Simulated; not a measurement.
All by the program, LDA, independent particles, without spin-orbit coupling, without spin polarisation; meshes and broadenings differ.

Problem. Order these by electronic dielectric constant ε∞ (mean of the axes), highest first.
A. Bi2Te2Pb2S3 (P-3m1), 29.6 Å³ an atom
B. BeTe (F-43m), 21.3 Å³ an atom
C. MgTe (P6_3mc), 32.4 Å³ an atom
D. Bi2Te3 (R-3m), 33.9 Å³ an atom

Solution. D (46.74), A (22.60), B (8.18), C (6.35).

For reference: BeTe, least direct gap 3.58 eV, ε∞ = 8.18 along the first axis, strongest peak along the first axis at 5.07 eV; Bi2Te3, least direct gap 0.21 eV, ε∞ = 47.57 along the first axis, strongest peak along the first axis at 1.52 eV; Bi2Te2Pb2S3, least direct gap 0.27 eV, ε∞ = 23.09 along the first axis, strongest peak along the first axis at 2.30 eV; MgTe, least direct gap 2.32 eV, ε∞ = 6.30 along the first axis, strongest peak along the first axis at 4.44 eV.

Wall times in the study that this comes from, which may hold more runs than are used here (cutoff 420 eV), on shared hosts:

| run | level | formula | atoms | k-mesh | dense mesh | hardware | wall time |
| --- | --- | --- | --- | --- | --- | --- | --- |
| SCF and bands | PBE | BeTe | 2 | 7×7×7 | – | 4 threads of AMD EPYC 9R14 (Zen 4) | 0.65 s |
| SCF and optical response | LDA | BeTe | 2 | 7×7×7 | 8×8×8 | 4 threads of AMD EPYC 9R14 (Zen 4) | 3.4 s |
| SCF and bands | PBE | Bi2Te3 | 5 | 6×6×6 | – | 4 threads of Intel Xeon Platinum 8559C (Emerald Rapids) | 5.9 s |
| SCF and optical response | LDA | Bi2Te3 | 5 | 6×6×6 | 6×6×6 | 4 threads of Intel Xeon Platinum 8559C (Emerald Rapids) | 3.3 min |
| SCF and bands | PBE | Bi2Te2Pb2S3 | 9 | 6×6×2 | – | 4 threads of Intel Xeon 6975P-C (Granite Rapids) | 6.1 s |
| SCF and optical response | LDA | Bi2Te2Pb2S3 | 9 | 6×6×2 | 6×6×2 | 4 threads of Intel Xeon 6975P-C (Granite Rapids) | 92 s |
| SCF and bands | PBE | MgTe | 4 | 6×6×3 | – | 4 threads of AMD EPYC 7R13 (Zen 3) | 3.4 s |
| SCF and optical response | LDA | MgTe | 4 | 6×6×3 | 9×9×4 | 4 threads of AMD EPYC 7R13 (Zen 3) | 64 s |
